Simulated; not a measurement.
# ThBr4 (I4_1/amd): Sb_Br, q = −2, part 2 of 2

One charge state (−2) of a substitutional impurity in ThBr4 (I4_1/amd), run in a cell of 40 host atoms with 1 Br taken out and 1 Sb put in.

Plane-wave PAW DFT, PBEsol; relaxation and single points of a defect supercell at fixed charge in a uniform background.

So far: The starting structure; Relaxation, PBEsol.

## 3. Single point on the relaxed structure

Level of this step: plane-wave PAW DFT, PBEsol; single point of a charged defect supercell on the structure relaxed with PBEsol.

This run also reports how far each state near the gap is spread, and the spin density at the nuclei.

The input, qm2_M2.point/input.yaml:

```yaml
crystal:
  checkpoint: "../qm2_M2.relax.run"
  host: checkpoint
total_charge: -2
basis:
  ecutwfc: 420
  xc_grid: 2
hamiltonian:
  xc: pbesol
kpoints:
  mp_grid: { grid: [1, 1, 1], shift: [0.25, 0.25, 0.25] }
magnetization:
  spin_polarized: true
  initial_magnetization: 2
  spin_locking: { lock_magnetization: hard }
scf:
  occupations: { method: fixed }
  max_iter: 60
output:
  forces: true
  eigenvalues: true
  charged_corrections:
    epsilon: [4.86, 4.86, 4.38]
    static_epsilon: [12.44, 12.44, 7.43]
    defect_position: [0.620135, 0.305258, 0.694742]
  eigenstates: { localisation: true }
  populations: true
  efg: {}
checkpoint:
  read: "../qm2_M2.relax.run"
  write: "../qm2_M2.point.run"
  compress: false
  write_wavefunctions: false
  write_every: 100000
```

Started as:

```sh
dft run input.yaml --threads 4 --pin off --max-ram 7536MiB --backend cpu --events-out ev --progress --plain --runs-dir out
```

Numbers of over 12 decimals in the logs are rounded to 6 here.

The program printed:

```text
[...]
crystal.checkpoint: the structure is that of <dir>, a `relax` run, at its step 6: its result, under pbesol at a charge of -2 e; 40 atoms read, 0 with a starting moment; crystal.structure_sha256 for this input is
Th: projections on atomic orbitals take those of the free atom [Xe 4f14 5d10] 5f0 6s2 6p6 6d2 7s2, of charge +0.00 (hamiltonian.pseudopotentials.projection_atoms); [...]
Sb, Th: output.efg is read without spin–orbit coupling, which moves field gradients at and beside such atoms by some per cent and up to a factor of two; PAW files take it under magnetization.noncollinear and magnetization.spin_orbit
[...]
Crystal: 40 atoms, lattice volume = 1258.656 Å³
Basis set: ecut = 420 eV, 24547 PW (Γ), exchange–correlation on 160×160×180 points (8 copies of the dense FFT grid, shifted against one another)
Bands: 206, of which v1, the nominal top of the filled ones, is band 165 counted from 1 (164 counted from 0)
Symmetry: 1 space group operations
[...]
k-points: 1
[...]
Starting moments: Σ|m| = 2 μB on 40 of 40 sites; this step starts from the density that it was given
[...]
SCF iter   1: F=—  HF=-195738.429473 eV  |F-HF|=—  |Δ(HF+E_count)|=         —  Δρ=4.39e-7 (↑4.39e-7 ↓4.07e-7)  dr2=1.85e-8  dr2_m=3.17e-10  M=2.000 μB ∫|m|=2.147 μB  β_m=0.30  ethr=1.78e-11  ⟨swp⟩=3.5  Hψ=1056  notcnv=0
[...]
SCF iter   2: F=-195738.429473 eV  HF=-195738.429473 eV  |F-HF|=7.74e-9  |Δ(HF+E_count)|=   4.19e-9  Δρ=3.60e-7 (↑3.60e-7 ↓3.39e-7)  dr2=1.35e-8  dr2_m=2.05e-10  M=2.000 μB ∫|m|=2.147 μB  ethr=5.60e-12  ⟨swp⟩=2.0  Hψ=614  notcnv=0
SCF 1 converged in 2 iterations: F = -195738.429473 eV  dr2 = 1.35e-8
[...]
SCF converged after 2 iterations
Magnetization: 2.0000 μB (166.0000 up, 164.0000 down)
Absolute magnetization: 2.1474 μB (∫|ρ↑−ρ↓|, with the PAW one-centre terms)
[...]
Per-site moments (μB) at R_I (Å): [(0.105545, 1.176224), (0.094905, 1.170797), (0.105132, 1.176092), [... 37 left out ...]
Free energy (F): -195738.429473 eV
[...]
Internal energy: -195738.429473 eV  (E = F + TS)
E sigma→0 (E₀):  -195738.429473 eV
Fermi energy:    7.383854 (↑ 7.805972, ↓ 6.520203) eV
[...]
--- Forces (eV/Å), atoms counted from 1 ---
  atom   1  Th    -0.00781929     0.00398621     0.00339223
  atom   2  Th    -0.00294786     0.01183730     0.00490213
  [... 1 atom left out ...]
  atom   4  Th     0.00670923     0.00106976    -0.00814007
  [... 2 atoms left out ...]
  atom   7  Th    -0.00275011    -0.00360328    -0.00297412
  [... 3 atoms left out ...]
  atom  11  Sb     0.00111073     0.00603788    -0.00670601
  [... 4 atoms left out ...]
  atom  16  Br     0.00024694    -0.00048594     0.00259829
  [... 2 atoms left out ...]
  atom  19  Br     0.00142727    -0.00624505     0.00598863
  [... 4 atoms left out ...]
  atom  24  Br     0.00100900     0.00278073     0.00270874
  [... 5 atoms left out ...]
  atom  30  Br     0.00306470    -0.00175489     0.00010407
  [... 5 atoms left out ...]
  atom  36  Br    -0.00217759    -0.00262715     0.00363410
  [... 1 atom left out ...]
  atom  38  Br    -0.01167943     0.00119439     0.00475981
  atom  39  Br     0.00833431     0.00081032     0.00462121
  [... 1 atom left out ...]
  max |Σ_I F_I| component: 5.93e-5 eV/Å
--- PAW observables at the nuclei: V_zz in 10²¹ V/m², potentials from the cell's mean, atoms counted from 1 ---
  [... 6 lines on atoms farther from the defect left out ...]
  atom   4  Th V_zz =   +17.466290   η = 0.7916   by run symmetry: allowed
            electrostatic potential = -20410.361888 V   contact ρ = 31035253.820780 e/Å³   contact ρ_s (e/Å³): all electrons +1.305548, valence +1.854624
  [... 4 lines on atoms farther from the defect left out ...]
  atom   7  Th V_zz =   +20.694258   η = 0.1281   by run symmetry: allowed
[...]
atom  11  Sb V_zz =   +49.106080   η = 0.4843   by run symmetry: allowed
[...]
atom  16  Br V_zz =   +12.525780   η = 0.1972   by run symmetry: allowed
[...]
atom  19  Br V_zz =    +9.805903   η = 0.8487   by run symmetry: allowed
[...]
atom  24  Br V_zz =   -10.768673   η = 0.7391   by run symmetry: allowed
[...]
atom  30  Br V_zz =    +9.682523   η = 0.8275   by run symmetry: allowed
[...]
atom  36  Br V_zz =   +12.061817   η = 0.1980   by run symmetry: allowed
[...]
atom  38  Br V_zz =   +11.351225   η = 0.3660   by run symmetry: allowed
[...]
atom  39  Br V_zz =   +12.562846   η = 0.2598   by run symmetry: allowed
[...]
F Makov-Payne    = n/a  (the rows are of the electrons' constant alone; dft place-levels tells what screens the charge)
[...]
--- Band table (eV) ---
[...]
--- Löwdin populations: 40 sites ---
  site symbol       q [e]    m [muB]
     0     Th     11.6323     0.1619
     1     Th     11.6483     0.1507
  [... 1 atom left out ...]
     3     Th     11.7193     0.0766
  [... 2 atoms left out ...]
     6     Th     11.7593     0.2147
  [... 3 atoms left out ...]
    10     Sb     15.1444     0.6133
  [... 4 atoms left out ...]
    15     Br      7.1051    -0.0017
  [... 2 atoms left out ...]
    18     Br      7.0993     0.0136
  [... 4 atoms left out ...]
    23     Br      7.0913     0.0602
  [... 5 atoms left out ...]
    29     Br      7.0915     0.0147
  [... 5 atoms left out ...]
    35     Br      7.0862     0.0134
  [... 1 atom left out ...]
    37     Br      7.1006    -0.0002
    38     Br      7.1024    -0.0017
  [... 1 atom left out ...]
  spilling = 0.003410 (of n_electrons = 330.000000)
```

It took 26 s on 4 threads of Arm Neoverse V2, shared host; peak memory 2.8 GiB; 97 s of CPU time.

States next to the filling edge at the first k-point, on the run's own zero (eigenstates.tsv). The participation number counts the atoms that a state is spread over, of 40; bands count from 0.

```tsv
spin	band	energy (eV)	occupation	participation	largest share on	share
down	158	4.231	1.00	28.3	Br9	0.07
down	159	4.262	1.00	22.2	Br18	0.09
down	160	4.309	1.00	17.3	Br16	0.13
down	161	4.525	1.00	28.7	Br32	0.06
down	162	6.086	1.00	3.3	Sb11	0.52
down	163	6.520	1.00	3.0	Sb11	0.56
down	164	6.962	0.00	3.7	Sb11	0.48
down	165	7.914	0.00	12.5	Th2	0.12
down	166	7.964	0.00	11.2	Th2	0.16
down	167	7.990	0.00	8.0	Th5	0.20
down	168	8.003	0.00	8.0	Th2	0.21
up	160	4.304	1.00	17.1	Br16	0.13
up	161	4.517	1.00	28.5	Br32	0.06
up	162	5.934	1.00	3.3	Sb11	0.52
up	163	6.358	1.00	3.0	Sb11	0.56
up	164	6.370	1.00	3.4	Sb11	0.52
up	165	7.806	1.00	11.9	Th1	0.12
up	166	7.891	0.00	10.8	Th2	0.16
up	167	7.927	0.00	8.3	Th8	0.19
up	168	7.942	0.00	8.9	Th3	0.20
up	169	7.950	0.00	8.7	Th1	0.22
up	170	7.957	0.00	7.7	Th2	0.20
```

Under PBEsol at one point at (¼, ¼, ¼), the highest filled state is spin up, spread over 12 of 40 atoms, and the lowest empty one, 0.84 eV below it, is spin down, spread over 4 of 40 atoms.

Valence electrons by atom (Löwdin), nearest atoms first, with the excess over far atoms of the same element, which can also hold differences between inequivalent host sites (the log counts sites from 0):

```tsv
atom	distance from the centre (Å)	electrons	excess
Sb11	0.12	15.144	-
Th7	2.86	11.759	0.116
Th4	3.02	11.719	0.076
Br24	3.28	7.091	-0.023
Br36	3.40	7.086	-0.028
Br19	3.59	7.099	-0.015
Br30	3.60	7.091	-0.023
Br16	3.94	7.105	-0.009
```

The largest moments in the atoms' spheres: Sb11 0.33, Th7 0.12, Th8 0.11, Th1 0.11, Th6 0.11, Th3 0.11 μB.

Contact couplings A = (2/3) μ0 ge μB gN μN ρs / (2S h), for each element's most abundant magnetic isotope:

```tsv
atom	isotope	distance from the centre (Å)	contact spin density (e/Å³)	A (MHz)
Sb11	121Sb	0.12	1.80	143.8
Br36	79Br	3.40	0.751	62.5
Th7	229Th	2.86	5.33	56.9
Br30	79Br	3.60	0.682	56.8
Br19	79Br	3.59	0.642	53.4
Th1	229Th	5.44	1.71	18.2
Th6	229Th	5.81	1.70	18.2
Th3	229Th	5.44	1.61	17.2
Th5	229Th	6.17	1.46	15.6
Th8	229Th	5.82	1.45	15.5
```

From the caveats of place-levels on the PBEsol run of this state at one point at (¼, ¼, ¼), each cut to its opening words:

- charge −2 (2 μB): it parts from the run at its places by a charge that spreads by about 2.9 Å along one vector (1.7 Å or more is wide), by its potential at epsilon [4.86, 4.86, [...]
- charge −2 (2 μB): its displacements don't fall off away from the defect: farther atoms stand 0.077 Å off the host's places
- charge −2 (2 μB): its moments are held at its close (magnetization.spin_locking), by a field of 0.422 eV a Bohr magneton, and its energy and levels are of the state that this [...]
- charge −2 (2 μB): flagged: stability check not made

## 4. Summary of results

```
charge                                                                 : −2
total moment                                                           : 2.00 μB, locked in the input
energy over the lowest state of this charge, uncorrected               : 0.92 eV
energy gained in the first finished relaxation of this state as set up : 0.44 eV, from the randomly displaced start
largest displacement from the ideal sites                              : 0.23 Å
neighbours of Sb11                                                     : Th 2.95, Th 3.04, Br 3.32, Br 3.39, Br 3.49, Br 3.51 Å
correction by place-levels, image charge and alignment (PBEsol)        : 0.23 eV
move of Sb11 off its site                                              : 0.11 Å
highest filled state at the first k-point                              : spin up, spread over 12 of 40 atoms
lowest empty state at the first k-point                                : 0.84 eV below it, spin down, spread over 4 of 40 atoms
largest moment in an atom's sphere                                     : 0.33 μB on Sb11
largest contact hyperfine coupling                                     : 144 MHz (121Sb, Sb11)
```

What this shows: At charge −2 the cell relaxes by 0.44 eV from its start (a figure that depends in part on that start) in its first finished relaxation; after the last one (PBEsol) atoms stand up to 0.23 Å from the ideal sites; at the first k-point the highest filled state is spread over 12 of 40 atoms and the lowest empty one lies 0.84 eV below it. place-levels (PBEsol) holds charge −2 at 0 μB (lowest) and 2 μB (0.75 eV over the lowest), and puts (−1/−2) at 2.57 eV above the valence top, with a gap of 2.91 eV. Another run of this charge, with another spin or start, lies 0.92 eV lower under PBEsol at one point at (¼, ¼, ¼), so this is not the ground state. The energy fell by 0.443 eV from the randomly displaced start; against the sites as typed, Br39 ends farthest off, by 0.23 Å, once the mean shift is taken out. What this leaves open: one k-point off the zone centre stands for the whole zone; PBEsol makes the gap too small and tends to spread out bound carriers; spin–orbit coupling, which can matter with heavy atoms, is left out.

[Logs are printed without paths, hosts, clocks, repeated set-up lines and the standing remarks that a program may print on its own settings, such as how far it seeks lower states.]

[Hosts, paths, dates, database ids (printed as entryN), source tags and the programs' standing remarks are cut or masked in the printed files.]

[A defect's name tells the site on which it was built; relaxed atoms can leave that site.]

[For some hosts the program warned that the k-mesh of the response run may be too coarse for force constants and the static dielectric constant; such warnings are not shown here.]
